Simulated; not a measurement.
# SrMoO3 (Pm-3m): a soft mode frozen in

Wanted: the energy along a soft mode of SrMoO3 (Pm-3m) and the structure at the end.

Calculated with an electronic-structure code; DFT PBEsol, scalar-relativistic, plane waves, PAW; PAW set soft_1.

### Step 1. Starting point

It takes space group Pm-3m (No. 221, cubic). Conventional cell: a = 3.951 Å, b = 3.951 Å, c = 3.951 Å, α = 90.00°, β = 90.00°, γ = 90.00°. Nearest to Sr lie 12 O at 2.79 Å. Nearest to Mo lie 6 O at 1.98 Å. O has 2 Mo at 1.98 Å and 4 Sr at 2.79 Å nearest. Farther neighbours and most contacts between anions are not listed.

### Step 2. The dispersion

The cell comes from relaxations at this level that are not shown. Stability and thermal properties need the whole zone. Linear response on a 4×4×4 q mesh gives force constants as far as a supercell of that size would.

input.yaml

```yaml
crystal:
  lattice:
    - [3.9505404181, 0.0, 0.0]
    - [0.0, 3.9505404181, 0.0]
    - [0.0, 0.0, 3.9505404181]
  atoms:
    - { symbol: Sr, position: [0.5, 0.5, 0.5] }
    - { symbol: Mo, position: [0.0, 0.0, 0.0] }
    - { symbol: O, position: [0.5, 0.0, 0.0] }
    - { symbol: O, position: [0.0, 0.5, 0.0] }
    - { symbol: O, position: [0.0, 0.0, 0.5] }
kpoints:
  mp_grid: { grid: [12, 12, 12] }
hamiltonian:
  xc: pbesol
  pseudopotentials: { kind: paw, paw: { folder: soft_1 }, xc_functional: pbe }
scf:
  occupations: { method: methfessel_paxton, width: 0.2 }
output:
  eigenvalues: true
phonons:
  method: dfpt
  qmesh: [4, 4, 4]
  temperatures: { t_max: 1000, t_step: 50 }
  qpath:
    path:
      - [[0.0, 0.0, 0.0], [0.0, 0.5, 0.0], [0.5, 0.5, 0.0], [0.0, 0.0, 0.0], [0.5, 0.5, 0.5], [0.0, 0.5, 0.0]]
      - [[0.5, 0.5, 0.5], [0.5, 0.5, 0.0]]
    npoints: 10
```

Launch:

```sh
dft run input.yaml --threads 4 --pin off --max-ram 10240MiB --backend cpu --events-out ev --progress --plain --runs-dir out
```

Numbers of over 12 decimals in the logs are rounded to 6 here.

Output:

```text
Engine: dft, aarch64-unknown-linux-gnu
Pseudopotentials: kind: paw
Pseudopotential: Sr, paw, valence charge 10, recommended cutoff 420 eV (normal), soft_1/Sr.paw
Pseudopotential: Mo, paw, valence charge 14, recommended cutoff 420 eV (normal), soft_1/Mo.paw
Pseudopotential: O, paw, valence charge 6, recommended cutoff 420 eV (normal), soft_1/O.paw
Functional definition: PBEsol
  exchange = pbesol_x
  correlation = pbesol_c
Crystal: 5 atoms, lattice volume = 61.655 Å³
Basis set: ecut = 420 eV, 1213 PW (Γ), exchange–correlation on 54×54×54 points (8 copies of the dense FFT grid, shifted against one another)
Bands: 26, of which v1, the nominal top of the filled ones, is band 21 counted from 1 (20 counted from 0)
Symmetry: 48 space group operations
k-points: 84 of 1728
Non-local potential: Sr, projectors of the file, l = 0: 3, l = 1: 2, l = 2: 2
Non-local potential: Mo, projectors of the file, l = 0: 3, l = 1: 2, l = 2: 2, l = 3: 1
Non-local potential: O, projectors of the file, l = 0: 2, l = 1: 2, l = 2: 1
PAW form: soft (Blöchl's): semilocal exchange-correlation on the pseudo side does not see the compensation charge
PAW frozen core: Sr, regenerated for the run's functional, and the local potential with it (the file was generated under x = pbe(κ = 0.804, μ = 0.219515), c = pbe(β = 0.066725))
PAW frozen core: Mo, regenerated for the run's functional, and the local potential with it (the file was generated under x = pbe(κ = 0.804, μ = 0.219515), c = pbe(β = 0.066725))
PAW frozen core: O, regenerated for the run's functional, and the local potential with it (the file was generated under x = pbe(κ = 0.804, μ = 0.219515), c = pbe(β = 0.066725))
PAW one-centre angular grid: Sr, 110 points (default); XC on 64 Gauss nodes
PAW one-centre angular grid: Mo, 590 points (default); XC on 64 Gauss nodes
PAW one-centre angular grid: O, 110 points (default); XC on 64 Gauss nodes
Initial density: superposition of atomic densities (chi_scale 0.1, normalization cell, long waves kept (reshape's long-wave potential 0.00 eV rms))
Initial wavefunctions: pseudopotential atomic-orbital guess
Functional: x = pbesol(κ = 0.804, μ = 0.123457), c = pbesol(β = 0.046)
SCF iter   1: F=—  HF=-10079.041790 eV  |F-HF|=—  |Δ(HF+E_count)|=         —  Δρ=8.39e-2  dr2=8.18e0  ethr=3.10e-3  ⟨swp⟩=7.2  Hψ=25777  notcnv=0
automatic band count: the SCF goes on with 31 bands, as 26 were too few: the levels above may hold too much charge
preconditioner: auto → Kerker (q_TF=auto, 2.559 Å⁻¹)  [metal: Δε(μ)=0.018 eV  Ē_g=14.827 eV  σ=0.200 eV  W_gap=0.07  n_scr=18 (ndim 8)  ℏωp=26.8 eV  f_vac=0.000  D(μ)=1.97/eV (n_scr^D=18)]
SCF iter   2: F=—  HF=-10077.519985 eV  |F-HF|=—  |Δ(HF+E_count)|=    1.52e0  S|Δr|=    0.00e0  Δρ=3.94e-2  dr2=1.40e0  ethr=3.10e-3  ⟨swp⟩=2.3  Hψ=5570  notcnv=0  defer=177
SCF iter   3: F=—  HF=-10077.162656 eV  |F-HF|=—  |Δ(HF+E_count)|=   3.57e-1  S|Δr|=    0.00e0  Δρ=1.40e-2  dr2=2.06e-1  ethr=3.10e-3  ⟨swp⟩=2.2  Hψ=3988  notcnv=0  defer=212
SCF iter   4: F=—  HF=-10077.096922 eV  |F-HF|=—  |Δ(HF+E_count)|=   6.57e-2  S|Δr|=    0.00e0  Δρ=4.49e-3  dr2=1.47e-2  ethr=4.91e-4  ⟨swp⟩=2.2  Hψ=4492  notcnv=0  defer=230
SCF iter   5: F=—  HF=-10077.093778 eV  |F-HF|=—  |Δ(HF+E_count)|=   3.14e-3  S|Δr|=    0.00e0  Δρ=1.03e-3  dr2=6.75e-4  ethr=3.51e-5  ⟨swp⟩=2.2  Hψ=3714  notcnv=0  defer=230
SCF iter   6: F=—  HF=-10077.093786 eV  |F-HF|=—  |Δ(HF+E_count)|=   8.21e-6  S|Δr|=    0.00e0  Δρ=2.30e-4  dr2=4.66e-5  ethr=1.61e-6  ⟨swp⟩=2.3  Hψ=3508  notcnv=0  defer=230
SCF iter   7: F=—  HF=-10077.093791 eV  |F-HF|=—  |Δ(HF+E_count)|=   4.35e-6  S|Δr|=    0.00e0  Δρ=4.43e-5  dr2=9.55e-7  ethr=1.11e-7  ⟨swp⟩=2.0  Hψ=3722  notcnv=0  defer=229
SCF iter   8: F=—  HF=-10077.093791 eV  |F-HF|=—  |Δ(HF+E_count)|=   5.77e-7  S|Δr|=    0.00e0  Δρ=1.32e-5  dr2=1.86e-7  ethr=2.27e-9  ⟨swp⟩=2.4  Hψ=4027  notcnv=0  defer=229
SCF iter   9: F=—  HF=-10077.093791 eV  |F-HF|=—  |Δ(HF+E_count)|=   1.01e-7  S|Δr|=    0.00e0  Δρ=3.59e-6  dr2=1.60e-8  ethr=4.42e-10  ⟨swp⟩=2.1  Hψ=3375  notcnv=0  defer=229
SCF iter  10: F=—  HF=-10077.093791 eV  |F-HF|=—  |Δ(HF+E_count)|=  7.79e-10  S|Δr|=    0.00e0  Δρ=7.00e-7  dr2=2.07e-10  ethr=3.81e-11  ⟨swp⟩=2.2  Hψ=3430  notcnv=0  defer=229
[...]
SCF 1 converged in 11 iterations: F = -10077.093791 eV  dr2 = 7.22e-12
  greatest PAW one-centre occupation: 0.999 electrons in one spin orbital (limit 2), on the Mo atom at site 1 (counted from 0), in its partial waves of l = 0
Initial density: read from a saved state, or passed on in memory by an earlier SCF of this step, an earlier step, the calling program or the single point that the run made first
iter 1 solved again at ethr=2.38e-6 eV; its pass at ethr=3.10e-3 eV (dr2=9.99e-4 eV) is discarded
SCF iter   1: F=—  HF=-10077.093792 eV  |F-HF|=—  |Δ(HF+E_count)|=         —  Δρ=3.07e-6  dr2=7.20e-9  ethr=2.38e-6  ⟨swp⟩=3.4  Hψ=16791  notcnv=0
eigensolver tolerance schedule: the retry pair's looser diagonalisation over-reported the residual by 138867.73 of it (diagonalisation noise at an unbounded share of the residual, at the tolerance the schedule requests for it); recorded, not acted on — ethr = c·dr2/N_el stays at c = 1.0e-1
preconditioner: auto → Kerker (q_TF=auto, 2.559 Å⁻¹)  [metal: Δε(μ)=0.040 eV  Ē_g=13.119 eV  σ=0.200 eV  W_gap=0.17  n_scr=18 (ndim 8)  ℏωp=26.8 eV  f_vac=0.001  D(μ)=1.93/eV (n_scr^D=18)]
SCF iter   2: F=—  HF=-10077.093791 eV  |F-HF|=—  |Δ(HF+E_count)|=   5.66e-7  S|Δr|=    0.00e0  Δρ=2.44e-6  dr2=3.20e-9  ethr=1.71e-11  ⟨swp⟩=4.9  Hψ=7406  notcnv=0
SCF iter   3: F=—  HF=-10077.093791 eV  |F-HF|=—  |Δ(HF+E_count)|=  6.02e-10  S|Δr|=    0.00e0  Δρ=1.06e-6  dr2=6.43e-10  ethr=7.61e-12  ⟨swp⟩=2.6  Hψ=3186  notcnv=0
SCF iter   4: F=—  HF=-10077.093791 eV  |F-HF|=—  |Δ(HF+E_count)|=  1.35e-10  S|Δr|=    0.00e0  Δρ=5.46e-7  dr2=1.89e-10  ethr=1.53e-12  ⟨swp⟩=1.7  Hψ=2298  notcnv=0
SCF iter   5: F=—  HF=-10077.093791 eV  |F-HF|=—  |Δ(HF+E_count)|=  3.09e-11  S|Δr|=    0.00e0  Δρ=3.20e-7  dr2=7.72e-11  ethr=1.00e-12  ⟨swp⟩=1.0  Hψ=2184  notcnv=0
SCF iter   6: F=—  HF=-10077.093791 eV  |F-HF|=—  |Δ(HF+E_count)|=  7.28e-12  S|Δr|=    0.00e0  Δρ=2.47e-7  dr2=4.61e-11  ethr=1.00e-12  ⟨swp⟩=1.0  Hψ=2184  notcnv=0
SCF iter   7: F=—  HF=-10077.093791 eV  |F-HF|=—  |Δ(HF+E_count)|=  7.28e-12  S|Δr|=    0.00e0  Δρ=1.62e-7  dr2=1.92e-11  ethr=1.00e-12  ⟨swp⟩=1.0  Hψ=2184  notcnv=0
SCF iter   8: F=—  HF=-10077.093791 eV  |F-HF|=—  |Δ(HF+E_count)|=    0.00e0  S|Δr|=    0.00e0  Δρ=1.19e-7  dr2=1.07e-11  ethr=1.00e-12  ⟨swp⟩=2.1  Hψ=3484  notcnv=0
[...]
NSCF: frozen V_eff on 343 k-points
DFPT response loops at q = (0, 0, 0) (fractional): preconditioner auto → Kerker (q_TF=auto, 2.559 Å⁻¹) (partly filled bands, converged f_vac=0.001); β = 1.00, the filter's whole step (`scf.mixing.beta` (0.50) is not read by the response loops under this deck's `scf.mixing.preconditioner`; to damp them name `kerker` or `kerker_dos`, under which they read `scf.mixing.beta`, and type it under 1.00, their step now; both keys bind the ground state too); Broyden in place of MSR1
NSCF: frozen V_eff on 1176 k-points
DFPT response loops at q = (0, 0, 0.25) (fractional): mixed as the last ones told, above
NSCF: frozen V_eff on 686 k-points
DFPT response loops at q = (0, 0, -0.5) (fractional): mixed as the last ones told, above
NSCF: frozen V_eff on 2016 k-points
DFPT response loops at q = (0, 0.25, 0.25) (fractional): mixed as the last ones told, above
NSCF: frozen V_eff on 1176 k-points
DFPT response loops at q = (0, 0.25, -0.5) (fractional): mixed as the last ones told, above
NSCF: frozen V_eff on 686 k-points
DFPT response loops at q = (0, -0.5, -0.5) (fractional): mixed as the last ones told, above
NSCF: frozen V_eff on 3456 k-points
DFPT response loops at q = (0.25, 0.25, 0.25) (fractional): mixed as the last ones told, above
NSCF: frozen V_eff on 2016 k-points
DFPT response loops at q = (0.25, 0.25, -0.5) (fractional): mixed as the last ones told, above
NSCF: frozen V_eff on 1176 k-points
DFPT response loops at q = (0.25, -0.5, -0.5) (fractional): mixed as the last ones told, above
NSCF: frozen V_eff on 686 k-points
DFPT response loops at q = (-0.5, -0.5, -0.5) (fractional): mixed as the last ones told, above
SCF converged after 11 iterations
Stability not checked: this state was not tested for a lower state beside it, because cold or Methfessel-Paxton smearing, or corrected tetrahedra, fill the levels in a way that the test cannot read (fill_not_monotonic; see scf.lower_state_search)
Free energy (F): -10077.093791 eV
Harris-Foulkes:  -10077.093791 eV  (|F-HF|=3.64e-12)
Internal energy: -10077.092911 eV  (E = F + TS)
E sigma→0 (E₀):  -10077.093571 eV
Entropy (-TS):   -0.000881 eV (-0.176 meV/atom)
Fermi energy:    14.114822 eV
Step filling:    the computed levels leave a gap of 0.0015 eV = 0.0 smearing widths at the electron count; against every level under it full and every level over it empty, smearing changes F+E_penalty+E_count by -1.363 meV and its σ→0 estimate by -1.142 meV
--- Per-component energies (eV) ---
  E_band       = -164.553550
  E_kinetic    = 1162.323110
  E_local      = -2625.707563  (includes V_loc(G=0)·N_el)
  E_nonlocal   = 540.979456
  E_hartree    = 869.386818
  E_xc         = -562.481598
  E_vxc        = -648.753066  (∫ρ·V_xc dr)
  E_paw        = -6264.134291  (= ΣΔE_a)
  E_vpaw       = -332.171374  (= ΣTr[D̂ρ^β])
  E_aug_tail   = 0.002284  (compensation charges beyond the density's cutoff)
  E_ewald      = -3197.910638
  E_core_change = 0.449512  (= ΣΔE_core)
  E_smearing   = -0.000881  (= −TS)
  E_closure    = 0.000000  (closes the sum)
  Σ components = -10077.093791   (vs F -10077.093791, Δ=0.00e0)
--- Band table (eV; the first three rows and the last of 84) ---
  k-point 0: bands = [... 17 lower, 10.0971, 10.0971, 10.0971, 12.0138, 12.0138, 12.0138, 15.9209, 15.9209, ... 6 higher]
  k-point 1: bands = [... 17 lower, 9.8303, 10.0428, 10.0428, 12.0270, 12.2597, 12.2597, 15.9241, 16.1590, ... 6 higher]
  k-point 2: bands = [... 17 lower, 9.2739, 9.9603, 9.9603, 12.0635, 12.8329, 12.8329, 15.9279, 16.4692, ... 6 higher]
  k-point 83: bands = [... 17 lower, 10.5920, 10.5920, 10.5920, 15.8986, 15.8986, 15.8986, 17.4618, 17.4618, ... 6 higher]
--- Phonons (Γ-DFPT): 4 representative perturbations + reference (Σ response iterations 12) ---
  ASR residual: 2.817e-4 → 0.000e0 eV/Å²; symmetrization residual: 5.346e-6 eV/Å²
  ASR residual per site (eV/Å²): 2.15e-4 2.78e-4 2.82e-4 2.82e-4 2.82e-4
  Γ frequencies (cm⁻¹): 0.00 0.00 0.00 104.79 104.79 104.79 315.62 315.62 315.62 383.92 383.92 383.92 643.91 643.91 643.91
--- Phonons (arbitrary-q DFPT): 10 irreducible q on the 4×4×4 mesh ---
  q = [0.0000, 0.0000, 0.0000] (star 1, of the zone-centre solve; hermiticity 3.87e-7, symmetrization 1.89e-13): -0.00 -0.00 -0.00 104.79 104.79 104.79 315.62 315.62 315.62 383.92 383.92 383.92 643.91 643.91 643.91
  q = [0.0000, 0.0000, 0.2500] (star 6, 9 solved perturbations in 4536 linear systems a pass and spin channel, the states on 588 of 1728 k-point pairs; hermiticity 3.73e-7, symmetrization 5.43e-14): 62.47 62.47 108.15 108.15 109.19 176.32 308.94 308.94 328.40 371.83 371.83 430.00 638.23 638.23 687.04
  q = [0.0000, 0.0000, -0.5000] (star 3, 9 solved perturbations in 2646 linear systems a pass and spin channel, the states on 343 of 1728 k-point pairs; hermiticity 2.87e-7, symmetrization 7.20e-14): 81.69 81.69 120.83 120.83 134.17 228.49 286.95 286.95 338.26 359.48 359.48 455.99 630.23 630.23 678.45
  q = [0.0000, 0.2500, 0.2500] (star 12, 9 solved perturbations in 7686 linear systems a pass and spin channel, the states on 1008 of 1728 k-point pairs; hermiticity 2.86e-7, symmetrization 1.13e-14): 75.71 82.90 108.40 122.80 164.26 201.07 265.54 308.35 354.44 355.22 390.87 432.70 632.03 683.65 686.66
  q = [0.0000, 0.2500, -0.5000] (star 12, 15 solved perturbations on 588 of 1728 k-point pairs; hermiticity 3.32e-7, symmetrization 6.68e-15): 80.17 90.08 110.86 145.53 169.63 202.50 247.65 292.18 338.40 371.03 382.64 444.46 623.22 677.93 687.28
  q = [0.0000, -0.5000, -0.5000] (star 3, 9 solved perturbations in 2646 linear systems a pass and spin channel, the states on 343 of 1728 k-point pairs; hermiticity 4.54e-7, symmetrization 5.65e-14): 31.48 78.78 96.05 96.05 174.28 232.63 232.63 299.19 299.19 391.99 391.99 416.49 613.42 689.12 701.41
  q = [0.2500, 0.2500, 0.2500] (star 8, 4 solved perturbations in 4536 linear systems a pass and spin channel, the states on 1728 of 1728 k-point pairs; hermiticity 2.17e-7, symmetrization 1.21e-13): 91.49 91.49 99.97 164.34 164.34 231.51 232.45 311.43 311.43 388.58 388.58 431.10 681.38 683.61 683.61
  q = [0.2500, 0.2500, -0.5000] (star 12, 9 solved perturbations in 7686 linear systems a pass and spin channel, the states on 1008 of 1728 k-point pairs; hermiticity 2.29e-7, symmetrization 7.89e-14): 89.13 97.65 108.01 164.51 171.26 173.51 237.08 285.57 306.61 389.58 396.87 436.17 677.21 680.43 688.19
  q = [0.2500, -0.5000, -0.5000] (star 6, 9 solved perturbations in 4536 linear systems a pass and spin channel, the states on 588 of 1728 k-point pairs; hermiticity 4.30e-7, symmetrization 5.19e-14): -10.66 96.07 103.72 103.72 163.99 163.99 240.37 277.04 277.04 407.93 407.93 410.25 678.33 691.66 704.33
  q = [-0.5000, -0.5000, -0.5000] (star 1, 4 solved perturbations in 931 linear systems a pass and spin channel, the states on 343 of 1728 k-point pairs; hermiticity 5.97e-9, symmetrization 3.22e-13): -21.16 -21.16 -21.16 110.55 110.55 110.55 254.29 254.29 254.29 405.35 405.35 405.35 709.79 709.79 714.19
  sum rule: each row above includes the acoustic sum rule's correction from the zone centre's row sums; it moved no ω² by more than (2.19 cm⁻¹)²
  mesh force constants: q→R imaginary residual 9.23e-19; ASR residual 2.817e-4 → 0.000e0 eV/Å²; symmetrization residual 2.487e-14 eV/Å²
  interpolated dispersion: 62 rows × 15 modes
  density of states and harmonic sums: on the 16×16×16 q-mesh, interpolated from the force constants of a 4×4×4 supercell (no non-analytic term)
  largest difference from the sums on the solved wave vectors: F 3.72e-2 eV, S 5.28e-5 and C_V 1.55e-5 eV/K
  zero-point energy: 0.300138 eV/cell   skipped modes (ω ≤ 0): 10, of them read as no rigid motion or as one in doubt: 7 (6.592e-3 modes/cell left out, lowest -21.20 cm⁻¹)   left out of the sums: 4.88e-4 of the cell's modes: C_V's classical limit lies that fraction below 3 k_B per atom; for a crystal, a wire or a layer, F and S can be off by more, and a phonons.interpolated_qmesh denser along its periods is the remedy for the sampling
```

Wall time 30 min (4 threads of Arm Neoverse V2, shared host); peak memory 5.9 GiB; 2 h of CPU time.

Numbers from this step:

```yaml
volume_per_atom: 12.33 Å³
gap_on_the_k_mesh: 0 eV
sum_rule_residual_before_enforcement: 2.82e-4 eV/Å²
lowest_frequency_on_the_path: -21.19 cm⁻¹
point_group: m-3m
highest_frequency_on_the_path_or_at_a_solved_wavevector: 714.2 cm⁻¹
highest_optical_mode_at_the_zone_centre_no_lo_to_term: 643.9 cm⁻¹
lowest_optical_zone_centre_mode: 104.8 cm⁻¹
lowest_mode_on_the_q_mesh_acoustic_modes_at_gamma_apart: -21.16 cm⁻¹
```

Frequencies (cm⁻¹) solved at each irreducible wavevector; negative means imaginary. Frequencies by wavevector, by row:

| q in reciprocal lattice units | star | mode 1 | mode 2 | mode 3 | mode 4 | mode 13 | mode 14 | mode 15 |
| --- | --- | --- | --- | --- | --- | --- | --- | --- |
| 0 0 0 | 1 | 0 | 0 | 0 | 104.8 | 643.9 | 643.9 | 643.9 |
| 0 0 0.25 | 6 | 62.5 | 62.5 | 108.2 | 108.2 | 638.2 | 638.2 | 687 |
| 0 0 -0.5 | 3 | 81.7 | 81.7 | 120.8 | 120.8 | 630.2 | 630.2 | 678.5 |
| 0 0.25 0.25 | 12 | 75.7 | 82.9 | 108.4 | 122.8 | 632 | 683.6 | 686.7 |
| 0 0.25 -0.5 | 12 | 80.2 | 90.1 | 110.9 | 145.5 | 623.2 | 677.9 | 687.3 |
| 0 -0.5 -0.5 | 3 | 31.5 | 78.8 | 96 | 96 | 613.4 | 689.1 | 701.4 |
| 0.25 0.25 0.25 | 8 | 91.5 | 91.5 | 100 | 164.3 | 681.4 | 683.6 | 683.6 |
| 0.25 0.25 -0.5 | 12 | 89.1 | 97.7 | 108 | 164.5 | 677.2 | 680.4 | 688.2 |
| 0.25 -0.5 -0.5 | 6 | -10.7 | 96.1 | 103.7 | 103.7 | 678.3 | 691.7 | 704.3 |
| -0.5 -0.5 -0.5 | 1 | -21.2 | -21.2 | -21.2 | 110.5 | 709.8 | 709.8 | 714.2 |

Interpolated from a 4×4×4 q mesh. Phonon branches along the path, in cm⁻¹:

| point | branch 1 | branch 2 | branch 3 | branch 4 | branch 12 | branch 13 | branch 14 | branch 15 |
| --- | --- | --- | --- | --- | --- | --- | --- | --- |
| Γ | 0 | 0 | 0 | 105 | 384 | 644 | 644 | 644 |
| halfway | 62 | 62 | 108 | 108 | 430 | 638 | 638 | 687 |
| X | 82 | 82 | 121 | 121 | 456 | 630 | 630 | 678 |
| halfway | 80 | 90 | 111 | 146 | 444 | 623 | 678 | 687 |
| M | 32 | 79 | 96 | 96 | 416 | 613 | 689 | 701 |
| halfway | 76 | 83 | 108 | 123 | 433 | 632 | 684 | 687 |
| Γ | 0 | 0 | 0 | 105 | 384 | 644 | 644 | 644 |
| halfway | 92 | 92 | 100 | 164 | 431 | 681 | 684 | 684 |
| R | -21 | -21 | -21 | 110 | 405 | 710 | 710 | 714 |
| halfway | 89 | 98 | 108 | 164 | 436 | 677 | 680 | 688 |
| X | 82 | 82 | 121 | 121 | 456 | 630 | 630 | 678 |
| jump to R | -21 | -21 | -21 | 110 | 405 | 710 | 710 | 714 |
| halfway | -11 | 96 | 104 | 104 | 410 | 678 | 692 | 704 |
| M | 32 | 79 | 96 | 96 | 416 | 613 | 689 | 701 |

Symmetry leaves 10 wavevectors to solve. The lowest mode among them, the acoustic zeros apart, lies at q = (-0.5, -0.5, -0.5) and is imaginary, 21.2i cm⁻¹, so the energy falls along it.

(Continued in part 2 of 2.)

[Logs are printed without paths, hosts, clocks, repeated set-up lines and the standing remarks that a program may print on its own settings, such as how far it seeks lower states.]

[Hosts, paths, dates, database ids (printed as entryN), source tags and the programs' standing remarks are cut or masked in the printed files.]
